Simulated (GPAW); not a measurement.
**Optical spectrum of InP, level by level**

Aim: to see which settings the spectrum of InP depends on, and what each costs. The cell comes from an older database entry, whose edges can differ from later determinations, mostly by under a per cent.

Calculated with GPAW 26.7.0; DFT, revPBE, plane-wave PAW (GPAW data sets), scalar-relativistic, RPA, optical limit.

Most raw output is cut from this account.

The database entry behind the starting cell differs from later determinations by our own check (0.1 to 0.3 % short, probably kX units), so it need not match the best structure at ambient conditions.

## Step 1: The structure

The structure is cubic, space group F-43m (No. 216). Conventional cell: a = 5.861 Å, b = 5.861 Å, c = 5.861 Å, α = 90.00°, β = 90.00°, γ = 90.00°. Nearest to In lie 4 P at 2.54 Å. Nearest to P lie 4 In at 2.54 Å. Farther neighbours are not listed.

## Step 2: Ground state

First the ground state: is it a metal or has it a gap?

This step: DFT, revPBE, plane-wave PAW (GPAW data sets), scalar-relativistic, ground state (GPAW 26.7.0).

File gs.py:

```python
from ase import Atoms
from ase.dft.bandgap import bandgap
from gpaw import GPAW, PW, FermiDirac

atoms = Atoms(['In', 'P'],
              cell=[[0.000000000000, 2.930500000000, 2.930500000000],
                    [2.930500000000, 0.000000000000, 2.930500000000],
                    [2.930500000000, 2.930500000000, 0.000000000000]],
              scaled_positions=[[0.000000000000, 0.000000000000, 0.000000000000],
                                [0.750000000000, 0.750000000000, 0.750000000000]],
              pbc=[True, True, True])
atoms.calc = GPAW(mode=PW(400), xc='revPBE', kpts={'size': (7, 7, 7), 'gamma': True},
                  occupations=FermiDirac(0.05), maxiter=150, txt='gs.txt')
print('energy (eV)', atoms.get_potential_energy())
print('Fermi level (eV)', atoms.calc.get_fermi_level())
print('valence electrons', atoms.calc.get_number_of_electrons())
print('gap (eV)', bandgap(atoms.calc, output=None)[0])
print('direct gap (eV)', bandgap(atoms.calc, direct=True, output=None)[0])
atoms.calc.write('gs.gpw')
```

Launch:

```sh
> OMP_NUM_THREADS=1 python gs.py
```

Wall time 4.3 s (1 thread of Intel Xeon Platinum 8488C (Sapphire Rapids), shared host); peak memory 0.13 GiB.

Numbers from this step:

| Property | Result |
| --- | --- |
| energy | -7.875 eV |
| Fermi energy | 5.425 eV |
| gap on the k-mesh | 0.8023 eV |
| direct gap on the mesh | 0.8023 eV |
| electrons | 18 |

There is a gap, 0.80 eV on this mesh (points off the mesh can give less), so no carriers' term is needed.

## Step 3: Bands for the response

At the fixed density, many empty bands are solved on the mesh of the response, since the spectrum sums over them.

This step: DFT, revPBE, plane-wave PAW (GPAW data sets), scalar-relativistic, bands at fixed density (GPAW 26.7.0).

File nscf.py:

```python
from ase.dft.bandgap import bandgap
from gpaw import GPAW, FermiDirac

calc = GPAW('gs.gpw').fixed_density(kpts={'size': (16, 16, 16), 'gamma': True}, nbands=41, convergence={'bands': 35},
                                    occupations=FermiDirac(0.001), txt='nscf.txt')
print('gap (eV)', bandgap(calc, output=None)[0])
print('direct gap (eV)', bandgap(calc, direct=True, output=None)[0])
print('top band over the Fermi level (eV)', min(calc.get_eigenvalues(kpt=k)[34] for k in range(len(calc.get_ibz_k_points()))) - calc.get_fermi_level())
calc.write('full.gpw', mode='all')
```

Launch:

```sh
> OMP_NUM_THREADS=1 python nscf.py
```

Wall time 79 s (1 thread); peak memory 0.25 GiB.

## Step 4: Dielectric function, RPA

Transitions between filled and empty bands, summed over the zone, give the optical response, so mesh, band count and broadening shape it.

The induced potential is part of this response.

This step: DFT, revPBE, plane-wave PAW (GPAW data sets), scalar-relativistic, RPA, optical limit (GPAW 26.7.0).

File df.py:

```python
from gpaw.response.df import DielectricFunction

df = DielectricFunction('full.gpw', frequencies={'type': 'nonlinear', 'domega0': 0.03, 'omega2': 8},
                        ecut=50,
                        eta=0.1,
                        nbands=35,
                        txt='df.txt')
for direction in ['x']:
    df.get_dielectric_function(xc='RPA', direction=direction, filename=f'df_{direction}.csv')
```

Launch:

```sh
> OMP_NUM_THREADS=1 python df.py
```

Run time: 11 s. Hardware: 1 thread; peak memory 0.28 GiB.

Read-outs, printed or worked out from the files:

| Quantity | Value |
| --- | --- |
| electronic dielectric constant ε∞, mean over x, y and z (by symmetry where fewer were run) | 10.00 |
| centre of weight of the strongest loss peak in the window | 14.52 eV |

The Im ε, E ∥ x has structure finer than the step of the table below, so its rows give means over 1 eV, whole bins alone (the curve runs from 0 to 29.5 eV). Peaks (eV: height): 2.9: 11.2, 4.4: 17.7, 5.7: 9.39.

Sum at mesh points, not converged in k; values under the direct gap are tails of Lorentzian lines. The Im ε, E ∥ x by photon energy; means over each step:

```csv
photon energy (eV),"Im ε, E ∥ x"
1,1.20
2,3.64
3,8.96
4,11.9
5,10.9
6,7.22
7,4.12
8,2.61
9,1.80
10,1.36
11,0.911
12,0.606
13,0.532
14,0.402
15,0.313
16,0.340
17,0.379
18,0.330
19,0.316
20,0.298
21,0.243
22,0.203
23,0.182
24,0.171
25,0.182
26,0.181
27,0.164
28,0.136
```

## Step 5: Bootstrap kernel with scissors of 1.5 eV

The bootstrap kernel takes its long-range strength from the dielectric function itself, with no typed parameter.

This step: DFT, revPBE, plane-wave PAW (GPAW data sets), scalar-relativistic, linear-response TDDFT with the bootstrap kernel, optical limit (GPAW 26.7.0).

df.py: that of step 4 with these lines changed.

```diff
@@ -6,4 +6,5 @@
                         nbands=35,
+                        eshift=1.5,
                         txt='df.txt')
 for direction in ['x']:
-    df.get_dielectric_function(xc='RPA', direction=direction, filename=f'df_{direction}.csv')
+    df.get_dielectric_function(xc='Bootstrap', direction=direction, filename=f'df_{direction}.csv')
```

Launch:

```sh
> OMP_NUM_THREADS=1 python df.py
```

It took 10 s on 1 thread; peak memory 0.28 GiB.

Read-outs, printed or worked out from the files:

- electronic dielectric constant ε∞, mean over x, y and z (by symmetry where fewer were run): 8.170
- main peak of Im epsilon, first axis: 5.826 eV
- centre of weight of the strongest loss peak in the window: 16.62 eV

The Im ε has structure finer than the step of the table below, so its rows give means over 1 eV, whole bins alone (the curve runs from 0 to 29.5 eV). Peaks (eV: height): base run 2.9: 11.2, 4.4: 17.7, 5.7: 9.39; bootstrap kernel with scissors of 1.5 eV 4.4: 14.4, 5.8: 18.7.

The runs together. The Im ε by photon energy; means over each step:

```csv
photon energy (eV),base run,bootstrap kernel with scissors of 1.5 eV
1,1.20,0.0791
2,3.64,0.715
3,8.96,2.88
4,11.9,10.2
5,10.9,10.8
6,7.22,14.8
7,4.12,7.20
8,2.61,4.77
9,1.80,2.73
10,1.36,2.08
11,0.911,1.42
12,0.606,1.09
13,0.532,0.711
14,0.402,0.537
15,0.313,0.490
16,0.340,0.356
17,0.379,0.301
18,0.330,0.383
19,0.316,0.352
20,0.298,0.319
21,0.243,0.324
22,0.203,0.260
23,0.182,0.233
24,0.171,0.190
25,0.182,0.181
26,0.181,0.179
27,0.164,0.185
28,0.136,0.180
```

ε∞ goes from 10.0 to 8.17 and the centre of weight of the strongest loss peak goes from 14.5 to 16.6 eV, at about the same cost with the bands' step included (this step alone took 10 s, against 11 s). Kernel and scissors change together here, so their effects are mixed.

## Step 6: One more variant

In this try the input is made faulty on purpose, to show what that does.

This step: DFT, revPBE, plane-wave PAW (GPAW data sets), scalar-relativistic, RPA, optical limit (GPAW 26.7.0).

File df.py:

```python
from gpaw.response.df import DielectricFunction

df = DielectricFunction('full.gpw', frequencies={'type': 'nonlinear', 'domega0': 0.03, 'omega2': 8},
                        ecut=50,
                        eta=0.1,
                        nbands=35,
                        txt='df.txt')
for direction in ['w']:
    df.get_dielectric_function(xc='RPA', direction=direction, filename=f'df_{direction}.csv')
```

Launch:

```sh
> OMP_NUM_THREADS=1 python df.py
```

Run time: 11 s. Hardware: 1 thread; peak memory 0.28 GiB.

The run ended with an error.

The fault put into the input: a direction that is no axis.

The cure is to go back to the base run's input.

## Step 7: Long-range kernel, α = 0.8 with scissors of 1.5 eV

The long-range kernel −α/q² adds an attraction of electron and hole with one typed parameter; it suits continuum excitons, not bound series.

This step: DFT, revPBE, plane-wave PAW (GPAW data sets), scalar-relativistic, linear-response TDDFT with the long-range kernel, α = 0.8, optical limit (GPAW 26.7.0).

File df.py:

```python
from gpaw.response.df import DielectricFunction

df = DielectricFunction('full.gpw', frequencies={'type': 'nonlinear', 'domega0': 0.03, 'omega2': 8},
                        ecut=50,
                        eta=0.1,
                        nbands=35,
                        eshift=1.5,
                        txt='df.txt')
for direction in ['x']:
    df.get_dielectric_function(xc='LR0.8', direction=direction, filename=f'df_{direction}.csv')
```

Launch:

```sh
> OMP_NUM_THREADS=1 python df.py
```

It took 12 s on 1 thread; peak memory 0.28 GiB.

This step gave:

| Item | Value |
| --- | --- |
| electronic dielectric constant ε∞, mean over x, y and z (by symmetry where fewer were run) | 11.79 |
| main peak of Im epsilon, first axis | 3.889 eV |
| centre of weight of the strongest loss peak in the window | 16.37 eV |

The Im ε has structure finer than the step of the table below, so its rows give means over 1 eV, whole bins alone (the curve runs from 0 to 29.5 eV). Peaks (eV: height): base run 2.9: 11.2, 4.4: 17.7, 5.7: 9.39; long-range kernel, α = 0.8 with scissors of 1.5 eV 2.8: 12.7, 3.6: 28.2, 3.9: 33.0, 5.4: 18.3.

The runs together. Table of Im ε by photon energy; means over each step:

```csv
photon energy (eV),base run,"long-range kernel, α = 0.8 with scissors of 1.5 eV"
1,1.20,0.191
2,3.64,2.21
3,8.96,11.4
4,11.9,22.6
5,10.9,14.0
6,7.22,8.75
7,4.12,4.71
8,2.61,3.13
9,1.80,1.95
10,1.36,1.59
11,0.911,1.14
12,0.606,0.889
13,0.532,0.600
14,0.402,0.470
15,0.313,0.436
16,0.340,0.321
17,0.379,0.278
18,0.330,0.357
19,0.316,0.327
20,0.298,0.299
21,0.243,0.307
22,0.203,0.246
23,0.182,0.220
24,0.171,0.179
25,0.182,0.172
26,0.181,0.170
27,0.164,0.176
28,0.136,0.172
```

ε∞ goes from 10.0 to 11.8 and the centre of weight of the strongest loss peak goes from 14.5 to 16.4 eV, at about the same cost with the bands' step included (this step alone took 12 s, against 11 s). Kernel and scissors change together here, so their effects are mixed.

## Step 8: Tetrahedron sum

Another way to do the sum over the zone.

This step: DFT, revPBE, plane-wave PAW (GPAW data sets), scalar-relativistic, RPA, optical limit (GPAW 26.7.0).

File df.py:

```python
from gpaw.response.df import DielectricFunction

df = DielectricFunction('full.gpw', frequencies={'type': 'nonlinear', 'domega0': 0.03, 'omega2': 8},
                        ecut=50,
                        eta=0.1,
                        nbands=35,
                        integrationmode='tetrahedron integration',
                        txt='df.txt')
for direction in ['x']:
    df.get_dielectric_function(xc='RPA', direction=direction, filename=f'df_{direction}.csv')
```

Launch:

```sh
> OMP_NUM_THREADS=1 python df.py
```

The job ended after 18 s (1 thread; peak memory 0.29 GiB).

Numbers from this step:

- electronic dielectric constant ε∞, mean over x, y and z (by symmetry where fewer were run): 9.864
- centre of weight of the strongest loss peak in the window: 14.63 eV

The tetrahedron sum gives smoother curves; where it departs from the point sum, at least one of the two isn't converged on this mesh.

The Im ε has structure finer than the step of the table below, so its rows give means over 1 eV, whole bins alone (the curve runs from 0 to 29.5 eV). Peaks (eV: height): base run 2.9: 11.2, 4.4: 17.7, 5.7: 9.39; tetrahedron sum 4.5: 18.4.

The runs together. Im ε against photon energy; means over each step:

```csv
photon energy (eV),base run,tetrahedron sum
1,1.20,1.02
2,3.64,3.45
3,8.96,9.07
4,11.9,12.0
5,10.9,11.3
6,7.22,7.28
7,4.12,4.20
8,2.61,2.62
9,1.80,1.83
10,1.36,1.37
11,0.911,0.915
12,0.606,0.609
13,0.532,0.544
14,0.402,0.405
15,0.313,0.316
16,0.340,0.347
17,0.379,0.371
18,0.330,0.339
19,0.316,0.312
20,0.298,0.303
21,0.243,0.249
22,0.203,0.200
23,0.182,0.184
24,0.171,0.171
25,0.182,0.183
26,0.181,0.178
27,0.164,0.166
28,0.136,0.137
```

ε∞ goes from 10.0 to 9.86 and the centre of weight of the strongest loss peak goes from 14.5 to 14.6 eV, at about the same cost with the bands' step included (this step alone took 18 s, against 11 s).

## Step 9: Cost and result

Missteps, static runs and runs along another axis are left out of this table.

Times include the step that made the bands; memory is that of the last step alone.

Times are for 1 thread of Intel Xeon Platinum 8488C (Sapphire Rapids), shared host. The runs compared:

```csv
no.,run,"electronic dielectric constant ε∞, mean over x, y and z (by symmetry where fewer were run)",centre of weight of the strongest loss peak in the window (eV),time,memory (GiB)
1,"dielectric function, RPA",10.00,14.52,90 s,0.28
2,bootstrap kernel with scissors of 1.5 eV,8.170,16.62,89 s,0.28
3,"long-range kernel, α = 0.8 with scissors of 1.5 eV",11.79,16.37,91 s,0.28
4,tetrahedron sum,9.864,14.63,97 s,0.29
```

## Step 10: Outcome

| Property | Result |
| --- | --- |
| electronic dielectric constant ε∞, mean over x, y and z (by symmetry where fewer were run) (RPA) | 10.0 |
| centre of weight of the strongest loss peak in the window, first axis | 14.5 eV |

**Reading.** ε∞, missteps apart, moves most in “bootstrap kernel with scissors of 1.5 eV” (-18 %), “long-range kernel, α = 0.8 with scissors of 1.5 eV” (+18 %) and “tetrahedron sum” (-1 %). On the mesh the gap is 0.80 eV and the least direct gap 0.80 eV. Across the runs of step 9 the electronic dielectric constant ε∞, mean over x, y and z (by symmetry where fewer were run) runs from 8.17 (bootstrap kernel with scissors of 1.5 eV) to 11.8 (long-range kernel, α = 0.8 with scissors of 1.5 eV). In the base spectrum excitons and phonon-assisted transitions are missing; revPBE gaps are as a rule too small, which pulls the onset down and ε∞ up. Long-range and bootstrap kernels model the attraction of electron and hole only roughly. Spin-orbit coupling is left out although heavy atoms are present. The curves end at 29 eV, about where the summed bands run out. In the base run the sum runs over mesh points 0.12 Å⁻¹ apart with no interpolation, so peaks are partly noise of the mesh; over so small a direct gap single mesh points weigh heavily, so ε∞, n and their changes from run to run can be far off. Besides steps told in other documents, this task had 2 runs with a known fault of program or setting; those not told in a step above aren't shown.

[Machine, clock and banner lines and Python warnings are left out of the logs.]

[Logs are printed without paths, hosts, clocks, repeated set-up lines and the standing remarks that a program may print on its own settings, such as how far it seeks lower states.]

[Hosts, paths, dates, database ids (printed as entryN), source tags and the programs' standing remarks are cut or masked in the printed files.]
